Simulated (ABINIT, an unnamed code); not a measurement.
# GaP (F-43m): elastic constants by linear response

How stiff is GaP (F-43m), and how do its ions respond?

Program: ABINIT 10.8.3. Level of theory: DFT LDA, scalar-relativistic, plane waves, PseudoDojo norm-conserving pseudopotentials. Results are calculated unless marked as measured.

**What experiment says.**

For GaP, zinc blende (literature value (Refs. 34, 36)), “Temperature dependence of the optical phonon reflection band in GaP” (2021, arxiv:2105.06662) quotes earlier work: static dielectric constant (static dielectric constant (paper prints symbol eps_inf but compares …) 11.147 [Literature value printed with the symbol eps_inf, but compared with the static constant …]; Raman mode (TO at Gamma) 367.3 cm⁻¹ at 300 K; infrared mode (TO at Gamma) 366.3 ± 0.3 cm⁻¹ at 300 K.

## Step 1: Starting point

It takes space group F-43m (No. 216, cubic). The conventional cell has a = 5.450 Å, b = 5.450 Å, c = 5.450 Å, α = 90.00°, β = 90.00°, γ = 90.00°. Ga has 4 P at 2.36 Å nearest. P has 4 Ga at 2.36 Å nearest. Farther neighbours are not listed.

## Step 2: A first look

A first run with smearing and empty bands tells whether the crystal has a gap, which decides between fixed occupations and smearing later on.

Contents of probe.abi:

```
# ground state
tolvrs 1.0d-08
prtden 1
prtwf 1

# basis, mesh and filling
ecut 44.0
ecutsm 3.0
ngkpt 6 6 6
nshiftk 1
shiftk 0.0 0.0 0.0
istwfk *1
occopt 7
tsmear 0.005
nband 15
nstep 100
diemac 9.0
prtebands 0
prtgsr 0
useylm 1

# cell and atoms
acell 3*1.0 Angstrom
rprim 
    0.0 2.72525 2.72525
    2.72525 0.0 2.72525
    2.72525 2.72525 0.0
ntypat 2
znucl 31 15
natom 2
typat 1 2
xred 
    0.0 0.0 0.0
    0.25 0.25 0.25
pp_dirpath "./pseudo"
pseudos "Ga.upf, P.upf"
```

The run is started by

```bash
$ OMP_NUM_THREADS=1 mpirun -n 4 abinit probe.abi > probe.log
```

Numbers of over 12 decimals in the logs are rounded to 6 here.

probe.abo, the main output file:

```text
[banners, grids, parts of the stress and lines that vanish by symmetry left out]
- input  file    -> probe.abi
- output file    -> probe.abo
- root for input  files -> probei
[...]
Symmetries : space group F-4 3 m (#216); Bravais cF (face-center cubic)
[...]
mpw =        3839          nfft =       91125          nkpt =          16
[...]
== DATASET  1 ==================================================================
[...]
cutoff_energies: {ecut:  44.0, pawecutdg:  -1.0, }
[...]
ETOT  1  -82.267259064367    -8.227E+01 5.589E-01 5.193E+02
 ETOT  2  -83.271445775805    -1.004E+00 3.231E-02 6.611E+02
 ETOT  3  -83.340850332934    -6.940E-02 5.272E-03 6.526E+01
 ETOT  4  -83.347961385805    -7.111E-03 2.793E-03 2.454E+00
 ETOT  5  -83.348244573601    -2.832E-04 8.867E-04 2.626E-01
[...]
ETOT  9  -83.348277550748    -6.530E-11 2.319E-04 3.727E-08
 ETOT 10  -83.348277550748     2.416E-13 2.459E-04 5.413E-11
 At SCF step   10       vres2   =  5.41E-11 < tolvrs=  1.00E-08 =>converged.
[...]
sigma(1 1)=  9.80422232E-05  sigma(3 2)=  0.00000000E+00
  sigma(2 2)=  9.80422232E-05  sigma(3 1)=  0.00000000E+00
  sigma(3 3)=  9.80422232E-05  sigma(2 1)=  0.00000000E+00
[...]
convergence: {deltae:  2.416E-13, res2:  5.413E-11, residm:  2.459E-04, diffor: null, }
etotal    :  -8.33482776E+01
[...]
sigma(1 1)=  9.80422232E-05  sigma(3 2)=  0.00000000E+00
  sigma(2 2)=  9.80422232E-05  sigma(3 1)=  0.00000000E+00
  sigma(3 3)=  9.80422232E-05  sigma(2 1)=  0.00000000E+00
[...]
- sigma(1 1)=  2.88450179E+00  sigma(3 2)=  0.00000000E+00
- sigma(2 2)=  2.88450179E+00  sigma(3 1)=  0.00000000E+00
- sigma(3 3)=  2.88450179E+00  sigma(2 1)=  0.00000000E+00
[...]
fcart     -0.0000000000E+00 -0.0000000000E+00 -0.0000000000E+00
           strten      9.8042223227E-05  9.8042223227E-05  9.8042223227E-05
================================================================================

[key lines of the parts left out:]
pressure_GPa:  -2.8845E+00
```

Run time: 7.8 s. Hardware: 4 MPI ranks of Intel Xeon 6975P-C (Granite Rapids), shared host; 30 s of CPU time.

Read from the output:

```yaml
volume_per_atom: 20.24 Å³
pressure: -2.885 GPa
gap_on_the_k_mesh: 1.498 eV
```

A gap of 1.5 eV opens on this mesh, so the crystal is taken as an insulator.

## Step 3: Relaxing the cell and atoms

The harmonic expansion needs vanishing forces, and a free crystal bears no stress, so cell and atoms are brought to rest. Stress is more sensitive to the basis than forces are: the last 3 Ha under the cutoff are smoothed with ecutsm.

Contents of relax.abi:

```
# relaxation
ionmov 2
optcell 2
dilatmx 1.08
ntime 40
tolmxf 1.0d-05
tolvrs 1.0d-14
prtwf 0
prtden 0
chksymtnons 0

# basis, mesh and filling
ecut 44.0
ecutsm 3.0
ngkpt 8 8 8
nshiftk 1
shiftk 0.0 0.0 0.0
istwfk *1
occopt 1
nband 9
nstep 100
diemac 9.0
prtebands 0
prtgsr 0
useylm 1

# cell and atoms
acell 3*1.0 Angstrom
rprim 
    0.0 2.72525 2.72525
    2.72525 0.0 2.72525
    2.72525 2.72525 0.0
ntypat 2
znucl 31 15
natom 2
typat 1 2
xred 
    0.0 0.0 0.0
    0.25 0.25 0.25
pp_dirpath "./pseudo"
pseudos "Ga.upf, P.upf"
```

The run is started by

```bash
$ OMP_NUM_THREADS=1 mpirun -n 4 abinit relax.abi > relax.log
```

relax.abo, the main output file:

```text
[banners, grids, parts of the stress and lines that vanish by symmetry left out]
- input  file    -> relax.abi
- output file    -> relax.abo
- root for input  files -> relaxi
[...]
Symmetries : space group F-4 3 m (#216); Bravais cF (face-center cubic)
[...]
mpw =        4822          nfft =      110592          nkpt =          29
[...]
== DATASET  1 ==================================================================
[...]
cutoff_energies: {ecut:  44.0, pawecutdg:  -1.0, }
[...]
ETOT  1  -76.308854216042    -7.631E+01 6.410E-01 2.069E+04
 ETOT  2  -79.897173578855    -3.588E+00 1.387E-01 3.842E+04
 ETOT  3  -82.811001263364    -2.914E+00 2.989E-02 6.026E+03
 ETOT  4  -83.053913505079    -2.429E-01 1.747E-03 3.331E+03
 ETOT  5  -83.218887965107    -1.650E-01 1.744E-03 1.450E+03
[...]
At SCF step   17       vres2   =  4.80E-15 < tolvrs=  1.00E-14 =>converged.
[...]
sigma(1 1)=  9.86199782E-05  sigma(3 2)=  0.00000000E+00
  sigma(2 2)=  9.86199782E-05  sigma(3 1)=  0.00000000E+00
  sigma(3 3)=  9.86199782E-05  sigma(2 1)=  0.00000000E+00
[...]
convergence: {deltae:  2.103E-12, res2:  4.802E-15, residm:  8.381E-14, diffor: null, }
etotal    :  -8.33488436E+01
[...]
ETOT  1  -83.347274399650    -8.335E+01 3.192E-03 2.549E+01
[...]
At SCF step   11       vres2   =  2.43E-15 < tolvrs=  1.00E-14 =>converged.
[...]
sigma(1 1)=  7.49252948E-05  sigma(3 2)=  0.00000000E+00
  sigma(2 2)=  7.49252948E-05  sigma(3 1)=  0.00000000E+00
  sigma(3 3)=  7.49252948E-05  sigma(2 1)=  0.00000000E+00
[...]
convergence: {deltae:  2.728E-12, res2:  2.434E-15, residm:  1.729E-17, diffor: null, }
etotal    :  -8.33490537E+01
[...]
ETOT  1  -83.333229436522    -8.333E+01 3.791E-02 2.346E+02
[...]
At SCF step   12       vres2   =  1.66E-17 < tolvrs=  1.00E-14 =>converged.
[...]
sigma(1 1)= -4.08446005E-06  sigma(3 2)=  0.00000000E+00
  sigma(2 2)= -4.08446005E-06  sigma(3 1)=  0.00000000E+00
  sigma(3 3)= -4.08446005E-06  sigma(2 1)=  0.00000000E+00
[...]
convergence: {deltae:  5.969E-13, res2:  1.665E-17, residm:  2.185E-18, diffor: null, }
etotal    :  -8.33493188E+01
[...]
ETOT  1  -83.349277194961    -8.335E+01 5.718E-09 6.147E-01
[...]
At SCF step   10       vres2   =  2.13E-15 < tolvrs=  1.00E-14 =>converged.
[...]
sigma(1 1)=  1.50556634E-07  sigma(3 2)=  0.00000000E+00
  sigma(2 2)=  1.50556634E-07  sigma(3 1)=  0.00000000E+00
  sigma(3 3)=  1.50556634E-07  sigma(2 1)=  0.00000000E+00
[...]
convergence: {deltae: -1.165E-12, res2:  2.126E-15, residm:  9.944E-19, diffor: null, }
etotal    :  -8.33493195E+01
[...]
ETOT  1  -83.349319472125    -8.335E+01 8.053E-10 7.775E-04
[...]
ETOT  7  -83.349319525653    -8.242E-13 5.193E-17 1.970E-13
 ETOT  8  -83.349319525654    -5.116E-13 1.445E-18 7.254E-15
 At SCF step    8       vres2   =  7.25E-15 < tolvrs=  1.00E-14 =>converged.
[...]
sigma(1 1)=  2.83120267E-10  sigma(3 2)=  0.00000000E+00
  sigma(2 2)=  2.83120267E-10  sigma(3 1)=  0.00000000E+00
  sigma(3 3)=  2.83120269E-10  sigma(2 1)=  0.00000000E+00
[...]
convergence: {deltae: -5.116E-13, res2:  7.254E-15, residm:  1.445E-18, diffor: null, }
etotal    :  -8.33493195E+01
[...]
At Broyd/MD step   5, gradients are converged :
[...]
sigma(1 1)=  2.83120267E-10  sigma(3 2)=  0.00000000E+00
  sigma(2 2)=  2.83120267E-10  sigma(3 1)=  0.00000000E+00
  sigma(3 3)=  2.83120269E-10  sigma(2 1)=  0.00000000E+00
[...]
- sigma(1 1)=  8.32968583E-06  sigma(3 2)=  0.00000000E+00
- sigma(2 2)=  8.32968583E-06  sigma(3 1)=  0.00000000E+00
- sigma(3 3)=  8.32968588E-06  sigma(2 1)=  0.00000000E+00
[...]
fcart      3.0993197088E-31 -1.0331065696E-31 -1.0331065696E-31
           strten      2.8312026681E-10  2.8312026681E-10  2.8312026855E-10
================================================================================

[key lines of the parts left out:]
pressure_GPa:  -8.3297E-06
Total energy (etotal) [Ha]= -8.33493195256536E+01
```

The job ended after 43 s (4 MPI ranks).

Step by step:

| step | energy less that of the first step (eV) | largest force (eV/Å) | volume (Å³) |
| --- | --- | --- | --- |
| 1 | 0.0000 | 0.0000 | 40.48 |
| 2 | -0.0057 | 0.0000 | 40.12 |
| 3 | -0.0129 | 0.0000 | 39.04 |
| 4 | -0.0129 | 0.0000 | 39.10 |
| 5 | -0.0129 | 0.0000 | 39.10 |

| conventional cell, symmetrised | before | after | change |
| --- | --- | --- | --- |
| a (Å) | 5.450 | 5.388 | -1.2 % |
| b (Å) | 5.450 | 5.388 | -1.2 % |
| c (Å) | 5.450 | 5.388 | -1.2 % |
| volume (Å³/atom) | 20.24 | 19.55 | -3.4 % |

The relaxed structure:

```
Ga P
1.0
     0.00000    2.69380    2.69380
     2.69380    0.00000    2.69380
     2.69380    2.69380    0.00000
Ga P
1 1
Direct
  0.00000 0.00000 0.00000
  0.25000 0.25000 0.25000
```

This step gave:

```yaml
volume_per_atom: 19.55 Å³
pressure: -8.33e-6 GPa
```

The volume changes by -3.4 % in this run and stands -3.4 % from the first cell.

## Step 4: Ground state

First-order wavefunctions inherit every error of the ground state, hence the very tight tolvrs. The mesh is shifted off Γ, since shifted meshes converge sums over the zone faster. ecutsm smooths the kinetic energy at the cutoff, which the strain response needs since the basis changes with the cell.

Contents of gs.abi:

```
# ground state
tolvrs 1.0d-16
prtden 1
prtwf 1

# basis, mesh and filling
ecut 44.0
ecutsm 3.0
ngkpt 6 6 6
nshiftk 4
shiftk 
    0.5 0.5 0.5
    0.5 0.0 0.0
    0.0 0.5 0.0
    0.0 0.0 0.5
istwfk *1
occopt 1
nband 9
nstep 100
diemac 9.0
prtebands 0
prtgsr 0
useylm 1

# cell and atoms
acell 3*1.0 Angstrom
rprim 
    0.0 2.693798981 2.693798981
    2.693798981 0.0 2.693798981
    2.693798981 2.693798981 0.0
ntypat 2
znucl 31 15
natom 2
typat 1 2
xred 
    0.0 0.0 0.0
    0.25 0.25 0.25
pp_dirpath "./pseudo"
pseudos "Ga.upf, P.upf"
```

The run is started by

```bash
$ OMP_NUM_THREADS=1 mpirun -n 4 abinit gs.abi > gs.log
```

gs.abo, the main output file:

```text
[banners, grids, parts of the stress and lines that vanish by symmetry left out]
- input  file    -> gs.abi
- output file    -> gs.abo
- root for input  files -> gsi
[...]
Symmetries : space group F-4 3 m (#216); Bravais cF (face-center cubic)
[...]
mpw =        3695          nfft =       91125          nkpt =          28
[...]
== DATASET  1 ==================================================================
[...]
cutoff_energies: {ecut:  44.0, pawecutdg:  -1.0, }
[...]
ETOT  1  -76.780730796396    -7.678E+01 5.756E-01 1.596E+04
 ETOT  2  -80.224531692276    -3.444E+00 2.392E-01 2.933E+04
 ETOT  3  -82.861058898582    -2.637E+00 2.697E-02 4.622E+03
 ETOT  4  -83.068278693268    -2.072E-01 8.852E-04 2.678E+03
 ETOT  5  -83.227899413990    -1.596E-01 6.175E-04 1.143E+03
[...]
ETOT 16  -83.349421906943    -1.080E-12 3.862E-16 2.127E-14
 ETOT 17  -83.349421906947    -4.050E-12 1.010E-16 6.590E-17
 At SCF step   17       vres2   =  6.59E-17 < tolvrs=  1.00E-16 =>converged.
[...]
sigma(1 1)= -1.47902589E-07  sigma(3 2)=  0.00000000E+00
  sigma(2 2)= -1.47902589E-07  sigma(3 1)=  0.00000000E+00
  sigma(3 3)= -1.47902589E-07  sigma(2 1)=  0.00000000E+00
[...]
convergence: {deltae: -4.050E-12, res2:  6.590E-17, residm:  1.010E-16, diffor: null, }
etotal    :  -8.33494219E+01
[...]
sigma(1 1)= -1.47902589E-07  sigma(3 2)=  0.00000000E+00
  sigma(2 2)= -1.47902589E-07  sigma(3 1)=  0.00000000E+00
  sigma(3 3)= -1.47902589E-07  sigma(2 1)=  0.00000000E+00
[...]
- sigma(1 1)= -4.35144440E-03  sigma(3 2)=  0.00000000E+00
- sigma(2 2)= -4.35144440E-03  sigma(3 1)=  0.00000000E+00
- sigma(3 3)= -4.35144440E-03  sigma(2 1)=  0.00000000E+00
[...]
fcart     -0.0000000000E+00 -0.0000000000E+00 -0.0000000000E+00
           strten     -1.4790258884E-07 -1.4790258884E-07 -1.4790258884E-07
================================================================================

[key lines of the parts left out:]
pressure_GPa:   4.3514E-03
```

The job ended after 11 s (4 MPI ranks).

This step gave:

* pressure: 0.004351 GPa

The cell stands at 0.0044 GPa, close enough for phonons.

## Step 5: Empty bands

Empty bands on the ground state's density check that the gap assumed so far is there in this cell.

Contents of gap.abi:

```
# empty bands on the ground state's density
iscf -2
getden_filepath "gso_DEN"
tolwfr 1.0d-12
nbdbuf 2
prtwf 0

# basis, mesh and filling
ecut 44.0
ecutsm 3.0
ngkpt 8 8 8
nshiftk 1
shiftk 0.0 0.0 0.0
istwfk *1
occopt 1
nband 13
nstep 100
diemac 9.0
prtebands 0
prtgsr 0
useylm 1

# cell and atoms
acell 3*1.0 Angstrom
rprim 
    0.0 2.693798981 2.693798981
    2.693798981 0.0 2.693798981
    2.693798981 2.693798981 0.0
ntypat 2
znucl 31 15
natom 2
typat 1 2
xred 
    0.0 0.0 0.0
    0.25 0.25 0.25
pp_dirpath "./pseudo"
pseudos "Ga.upf, P.upf"
```

The run is started by

```bash
$ OMP_NUM_THREADS=1 mpirun -n 4 abinit gap.abi > gap.log
```

gap.abo, the main output file:

```text
[banners, grids, parts of the stress and lines that vanish by symmetry left out]
- input  file    -> gap.abi
- output file    -> gap.abo
- root for input  files -> gapi
[...]
Symmetries : space group F-4 3 m (#216); Bravais cF (face-center cubic)
[...]
mpw =        3708          nfft =       91125          nkpt =          29
[...]
== DATASET  1 ==================================================================
[...]
cutoff_energies: {ecut:  44.0, pawecutdg:  -1.0, }
[...]
-outvars: echo values of variables after computation
            acell      1.8897261259E+00  1.8897261259E+00  1.8897261259E+00 Bohr
================================================================================
```

The job ended after 7.4 s (4 MPI ranks; 28 s of CPU time).

This step gave:

```yaml
gap_on_the_k_mesh: 1.439 eV
```

In this cell the gap on the mesh is 1.4 eV, indirect (smallest direct 1.9 eV), so fixed occupations hold.

(Part 1 of 4 ends here.)

[Host names and launcher messages were left out of these logs when they were recorded.]

[Logs are printed without paths, hosts, clocks, repeated set-up lines and the standing remarks that a program may print on its own settings, such as how far it seeks lower states.]

[Hosts, paths, dates, database ids (printed as entryN), source tags and the programs' standing remarks are cut or masked in the printed files.]
